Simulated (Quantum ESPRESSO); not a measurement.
## Carriers in MgS

Wanted: the gap, valleys, effective masses and constant-relaxation-time transport of MgS.

Main program and level: Quantum ESPRESSO 7.5; DFT LDA, scalar-relativistic, plane waves, GBRV ultrasoft pseudopotentials.

**1. The starting structure**

The structure is hexagonal, space group P6_3mc (No. 186). Conventional cell: a = 4.035 Å, b = 4.035 Å, c = 6.432 Å, α = 90.00°, β = 90.00°, γ = 120.00°. Nearest to Mg lie 4 S at 2.45 to 2.47 Å. S has 4 Mg at 2.45 to 2.47 Å nearest. Farther neighbours and most contacts between anions are not listed.

**2. A first look on a coarse mesh**

A cheap first run: it tells metal from semiconductor and sets the mesh and the occupations of what follows.

The input, probe.in:

```
 &control
    calculation='scf',
    prefix='x',
    outdir='./tmp',
    pseudo_dir='./pseudo',
    tprnfor=.true.,
    tstress=.true.,
    verbosity='high',
 /
 &system
    ibrav=0,
    nat=4,
    ntyp=2,
    ecutwfc=45.0,
    ecutrho=270.0,
    occupations='smearing',
    smearing='gaussian',
    degauss=0.01,
 /
 &electrons
    conv_thr=1.0d-07,
    mixing_beta=0.7,
    electron_maxstep=100,
 /
ATOMIC_SPECIES
 Mg     24.3050  Mg.upf
 S      32.0600  S.upf
CELL_PARAMETERS angstrom
     4.034621936    0.000000000    0.000000000
    -2.017310968    3.494085092    0.000000000
     0.000000000    0.000000000    6.432294000
ATOMIC_POSITIONS crystal
 Mg     0.666666667   0.333333333   0.495755000
 Mg     0.333333333   0.666666667   0.995755000
 S      0.333333333   0.666666667   0.379244000
 S      0.666666667   0.333333333   0.879244000
K_POINTS automatic
 6 6 4 0 0 0
```

Command:

```console
> OMP_NUM_THREADS=1 mpirun -n 4 pw.x -nk 4 -in probe.in > probe.out
```

Log:

```text
Program PWSCF v.7.5

     This program is part of the open-source Quantum ESPRESSO suite
     for quantum simulation of materials; please cite
         "P. Giannozzi et al., J. Phys.:Condens. Matter 21 395502 (2009);
         "P. Giannozzi et al., J. Phys.:Condens. Matter 29 465901 (2017);
         "P. Giannozzi et al., J. Chem. Phys. 152 154105 (2020);
     in publications or presentations arising from this work. More details at

     Message from routine setup:
     using ibrav=0 with symmetry is DISCOURAGED, use correct ibrav instead

     G-vector sticks info
     --------------------
     sticks:   dense  smooth     PW     G-vecs:    dense   smooth      PW
     Sum        1069     721    211                45795    24987    4031

     Using Slab Decomposition

     bravais-lattice index     =            0
     lattice parameter (alat)  =       7.6243  a.u.
     unit-cell volume          =     611.9259 (a.u.)^3
     number of atoms/cell      =            4
     number of atomic types    =            2
     number of electrons       =        32.00
     number of Kohn-Sham states=           20
     kinetic-energy cutoff     =      45.0000  Ry
     charge density cutoff     =     270.0000  Ry
     scf convergence threshold =      1.0E-07
     mixing beta               =       0.7000
     number of iterations used =            8  plain     mixing
     Exchange-correlation=  SLA  PZ   NOGX NOGC
                           (   1   1   0   0   0   0   0)

     celldm(1)=   7.624330  celldm(2)=   0.000000  celldm(3)=   0.000000
     celldm(4)=   0.000000  celldm(5)=   0.000000  celldm(6)=   0.000000

     crystal axes: (cart. coord. in units of alat)
               a(1) = (   1.000000   0.000000   0.000000 )
               a(2) = (  -0.500000   0.866025   0.000000 )
               a(3) = (   0.000000   0.000000   1.594274 )

     reciprocal axes: (cart. coord. in units 2 pi/alat)
               b(1) = (  1.000000  0.577350 -0.000000 )
               b(2) = (  0.000000  1.154701  0.000000 )
               b(3) = (  0.000000 -0.000000  0.627245 )

     PseudoPot. # 1 for Mg read from file:
     ./pseudo/Mg.upf
     Pseudo is Ultrasoft, Zval = 10.0
     Using radial grid of  821 points,  7 beta functions with:
                l(1) =   0
                l(2) =   0
                l(3) =   0
                l(4) =   1
                l(5) =   1
                l(6) =   2
                l(7) =   2
     Q(r) pseudized with  8 coefficients,  rinner =    1.200   1.200   1.200
                                                       1.200   1.200

     PseudoPot. # 2 for S  read from file:
     ./pseudo/S.upf
     Pseudo is Ultrasoft + core correction, Zval =  6.0
     Using radial grid of  907 points,  6 beta functions with:
                l(1) =   0
                l(2) =   0
                l(3) =   1
                l(4) =   1
                l(5) =   2
                l(6) =   2
     Q(r) pseudized with  8 coefficients,  rinner =    1.300   1.300   1.300
                                                       1.300   1.300

     atomic species   valence    mass     pseudopotential
     Mg               10.00    24.30500     Mg( 1.00)
     S                 6.00    32.06000     S ( 1.00)

     12 Sym. Ops. (no inversion) found ( 6 have fractional translation)

                                    s                        frac. trans.

      isym =  1     identity

 cryst.   s( 1) = (     1          0          0      )
                  (     0          1          0      )
                  (     0          0          1      )

 cart.    s( 1) = (  1.0000000  0.0000000  0.0000000 )
                  (  0.0000000  1.0000000  0.0000000 )
                  (  0.0000000  0.0000000  1.0000000 )

      isym =  2     180 deg rotation - cart. axis [0,0,1]

 cryst.   s( 2) = (    -1          0          0      )    f =(  0.0000000 )
                  (     0         -1          0      )       (  0.0000000 )
                  (     0          0          1      )       (  0.5000000 )

 cart.    s( 2) = ( -1.0000000  0.0000000  0.0000000 )    f =(  0.0000000 )
                  (  0.0000000 -1.0000000  0.0000000 )       (  0.0000000 )
                  (  0.0000000  0.0000000  1.0000000 )       (  0.7971371 )

      isym =  3      60 deg rotation - cryst. axis [0,0,1]

 cryst.   s( 3) = (     1          1          0      )    f =( -0.0000000 )
                  (    -1          0          0      )       (  0.0000000 )
                  (     0          0          1      )       (  0.5000000 )

 cart.    s( 3) = (  0.5000000 -0.8660254  0.0000000 )    f =( -0.0000000 )
                  (  0.8660254  0.5000000  0.0000000 )       (  0.0000000 )
                  (  0.0000000  0.0000000  1.0000000 )       (  0.7971371 )

      isym =  4      60 deg rotation - cryst. axis [0,0,-1]

 cryst.   s( 4) = (     0         -1          0      )    f =( -0.0000000 )
                  (     1          1          0      )       (  0.0000000 )
                  (     0          0          1      )       (  0.5000000 )

 cart.    s( 4) = (  0.5000000  0.8660254  0.0000000 )    f =( -0.0000000 )
                  ( -0.8660254  0.5000000  0.0000000 )       (  0.0000000 )
                  (  0.0000000  0.0000000  1.0000000 )       (  0.7971371 )

      isym =  5     120 deg rotation - cryst. axis [0,0,1]

 cryst.   s( 5) = (     0          1          0      )
                  (    -1         -1          0      )
                  (     0          0          1      )

 cart.    s( 5) = ( -0.5000000 -0.8660254  0.0000000 )
                  (  0.8660254 -0.5000000  0.0000000 )
                  (  0.0000000  0.0000000  1.0000000 )

      isym =  6     120 deg rotation - cryst. axis [0,0,-1]

 cryst.   s( 6) = (    -1         -1          0      )
                  (     1          0          0      )
                  (     0          0          1      )

 cart.    s( 6) = ( -0.5000000  0.8660254  0.0000000 )
                  ( -0.8660254 -0.5000000  0.0000000 )
                  (  0.0000000  0.0000000  1.0000000 )

      isym =  7     inv. 180 deg rotation - cart. axis [0,1,0]

 cryst.   s( 7) = (     1          0          0      )    f =( -0.0000000 )
                  (    -1         -1          0      )       (  0.0000000 )
                  (     0          0          1      )       (  0.5000000 )

 cart.    s( 7) = (  1.0000000  0.0000000  0.0000000 )    f =( -0.0000000 )
                  (  0.0000000 -1.0000000  0.0000000 )       (  0.0000000 )
                  (  0.0000000  0.0000000  1.0000000 )       (  0.7971371 )

[...]
k = 0.0000-0.5774 0.0000 (  3110 PWs)   bands (ev):

[...]
occupation numbers
[...]
k = 0.0000-0.5774 0.1568 (  3118 PWs)   bands (ev):

[...]
occupation numbers
[...]
k = 0.0000-0.5774-0.3136 (  3128 PWs)   bands (ev):

[...]
occupation numbers
[...]
k = 0.1667 0.2887 0.0000 (  3104 PWs)   bands (ev):

[...]
occupation numbers
[...]
k = 0.1667 0.2887 0.1568 (  3123 PWs)   bands (ev):

[...]
occupation numbers
[...]
k = 0.1667 0.2887-0.3136 (  3112 PWs)   bands (ev):

[...]
occupation numbers
[...]
k = 0.1667 0.4811 0.0000 (  3120 PWs)   bands (ev):

[...]
occupation numbers
[...]
k = 0.1667 0.4811 0.1568 (  3127 PWs)   bands (ev):

[...]
occupation numbers
[...]
k = 0.1667 0.4811-0.3136 (  3128 PWs)   bands (ev):

[...]
7.9426   7.9426   9.4580   9.4580

     occupation numbers
[...]
0.0000   0.0000   0.0000   0.0000

          k = 0.3333 0.5774 0.0000 (  3120 PWs)   bands (ev):

[...]
7.5485   9.7254  10.0559  10.0559

     occupation numbers
[...]
0.0000   0.0000   0.0000   0.0000

          k = 0.3333 0.5774 0.1568 (  3120 PWs)   bands (ev):

   -70.2706 -70.2706 -37.7103 -37.7103 -37.7076 -37.7076 -37.7076 -37.7071
    -7.5869  -7.5869   0.2619   0.2619   0.5236   1.3218   2.0234   2.0234
     8.0486   9.1179   9.1179   9.6612

     occupation numbers
     1.0000   1.0000   1.0000   1.0000   1.0000   1.0000   1.0000   1.0000
     1.0000   1.0000   1.0000   1.0000   1.0000   1.0000   1.0000   1.0000
     0.0000   0.0000   0.0000   0.0000

          k = 0.3333 0.5774-0.3136 (  3108 PWs)   bands (ev):

   -70.2706 -70.2706 -37.7104 -37.7104 -37.7075 -37.7075 -37.7073 -37.7073
    -7.5832  -7.5832   0.0603   0.0603   0.8824   0.8824   2.3992   2.3992
     8.4946   8.4946   9.0989   9.0989

     occupation numbers
     1.0000   1.0000   1.0000   1.0000   1.0000   1.0000   1.0000   1.0000
     1.0000   1.0000   1.0000   1.0000   1.0000   1.0000   1.0000   1.0000
     0.0000   0.0000   0.0000   0.0000

     the Fermi energy is     3.9049 ev

!    total energy              =    -298.72725271 Ry
     estimated scf accuracy    <       0.00000007 Ry
     smearing contrib. (-TS)   =      -0.00000000 Ry
     internal energy E=F+TS    =    -298.72725271 Ry

     The total energy is F=E-TS. E is the sum of the following terms:
     one-electron contribution =    -229.89420610 Ry
     hartree contribution      =     115.36778092 Ry
     xc contribution           =     -49.82777659 Ry
     ewald contribution        =    -134.37305094 Ry

     convergence has been achieved in   6 iterations

     Forces acting on atoms (cartesian axes, Ry/au):

     atom    1 type  1   force =    -0.00000000   -0.00000000    0.00199330
     atom    2 type  1   force =     0.00000000   -0.00000000    0.00199330
     atom    3 type  2   force =     0.00000000    0.00000000   -0.00199330
     atom    4 type  2   force =     0.00000000   -0.00000000   -0.00199330
     The non-local contrib.  to forces
     atom    1 type  1   force =     0.00000000   -0.00000000   -0.01757619
     atom    2 type  1   force =     0.00000000    0.00000000   -0.01757619
     atom    3 type  2   force =     0.00000000   -0.00000000   -0.00088656
     atom    4 type  2   force =    -0.00000000    0.00000000   -0.00088656
     The ionic contribution  to forces
     atom    1 type  1   force =    -0.00000002    0.00000001   -0.01976888
     atom    2 type  1   force =     0.00000002   -0.00000001   -0.01976888
     atom    3 type  2   force =     0.00000002   -0.00000001    0.01976888
     atom    4 type  2   force =    -0.00000002    0.00000001    0.01976888
     The local contribution  to forces
     atom    1 type  1   force =    -0.00000040    0.00000023    0.03938862
     atom    2 type  1   force =     0.00000121   -0.00000070    0.03938861
     atom    3 type  2   force =     0.00000002   -0.00000001   -0.02095614
     atom    4 type  2   force =    -0.00000001    0.00000000   -0.02095617
     The core correction contribution to forces
[...]
The Hubbard contrib.    to forces
     atom    1 type  1   force =     0.00000000    0.00000000    0.00000000
     atom    2 type  1   force =     0.00000000    0.00000000    0.00000000
     atom    3 type  2   force =     0.00000000    0.00000000    0.00000000
     atom    4 type  2   force =     0.00000000    0.00000000    0.00000000
     The SCF correction term to forces
     atom    1 type  1   force =     0.00000000   -0.00000000   -0.00005903
     atom    2 type  1   force =    -0.00000000    0.00000000   -0.00005903
     atom    3 type  2   force =    -0.00000000    0.00000000    0.00008713
     atom    4 type  2   force =     0.00000000   -0.00000000    0.00008713

     Total force =     0.003987     Total SCF correction =     0.000149

     Computing stress (Cartesian axis) and pressure

          total   stress  (Ry/bohr**3)                   (kbar)     P=      -21.75
  -0.00014324   0.00000000   0.00000000          -21.07        0.00        0.00
  -0.00000000  -0.00014324   0.00000000           -0.00      -21.07        0.00
   0.00000000   0.00000000  -0.00015710            0.00        0.00      -23.11

     kinetic stress (kbar)   7597.15     -0.00      0.00
                               -0.00   7597.15      0.00
                                0.00      0.00   7612.01

     local   stress (kbar)  -6686.89     -0.00      0.00
                               -0.00  -6686.89     -0.00
                                0.00     -0.00  -7227.84

     nonloc. stress (kbar)   4131.59     -0.00      0.00
                               -0.00   4131.59      0.00
                                0.00      0.00   4123.75

     hartree stress (kbar)   9149.01      0.00     -0.00
                                0.00   9149.01     -0.00
                               -0.00     -0.00   9436.03

     exc-cor stress (kbar)  -1436.17      0.00      0.00
                                0.00  -1436.17      0.00
                                0.00      0.00  -1436.17

     corecor stress (kbar)  -1926.56      0.00      0.00
                                0.00  -1926.56     -0.00
                                0.00     -0.00  -1926.44

     ewald   stress (kbar) -10849.20      0.00     -0.00
                                0.00 -10849.20     -0.00
                               -0.00     -0.00 -10604.46

     hubbard stress (kbar)      0.00      0.00      0.00
                                0.00      0.00      0.00
                                0.00      0.00      0.00

     DFT-D   stress (kbar)      0.00      0.00      0.00
[...]
XDM     stress (kbar)      0.00      0.00      0.00
[...]
dft-nl  stress (kbar)      0.00      0.00      0.00
                                0.00      0.00      0.00
                                0.00      0.00      0.00

     TS-vdW  stress (kbar)      0.00      0.00      0.00
                                0.00      0.00      0.00
                                0.00      0.00      0.00

     MDB     stress (kbar)      0.00      0.00      0.00
                                0.00      0.00      0.00
                                0.00      0.00      0.00

     3D-RISM stress (kbar)      0.00      0.00      0.00
                                0.00      0.00      0.00
                                0.00      0.00      0.00

     Writing all to output data dir ./tmp/x.save/ :
     XML data file, charge density, pseudopotentials, collected wavefunctions

   JOB DONE.
```

Wall time 8 s (4 MPI ranks of Arm Neoverse V1, shared host); peak memory 0.14 GiB.

This step gave:

```
free energy                  : -4064.3913 eV
energy per atom              : -1016.0978 eV
volume per atom              : 22.67 Å³
pressure                     : -2.175 GPa
gap on the ground-state mesh : 3.148 eV
```

Force by atom:

```
atom  x (eV/Å)  y (eV/Å)  z (eV/Å)    size
 Mg1    0.0000    0.0000    0.0512  0.0512
 Mg2    0.0000    0.0000    0.0512  0.0512
  S3    0.0000    0.0000   -0.0512  0.0512
  S4    0.0000    0.0000   -0.0512  0.0512
```

The cell starts stretched (-2.2 GPa), and the mesh shows a gap of 3.15 eV.

(Part 1 of 7 ends here.)

[Launcher and loader lines and one remark on files are left out of these logs.]

[Logs are printed without paths, hosts, clocks, repeated set-up lines and the standing remarks that a program may print on its own settings, such as how far it seeks lower states.]

[Hosts, paths, dates, database ids (printed as entryN), source tags and the programs' standing remarks are cut or masked in the printed files.]
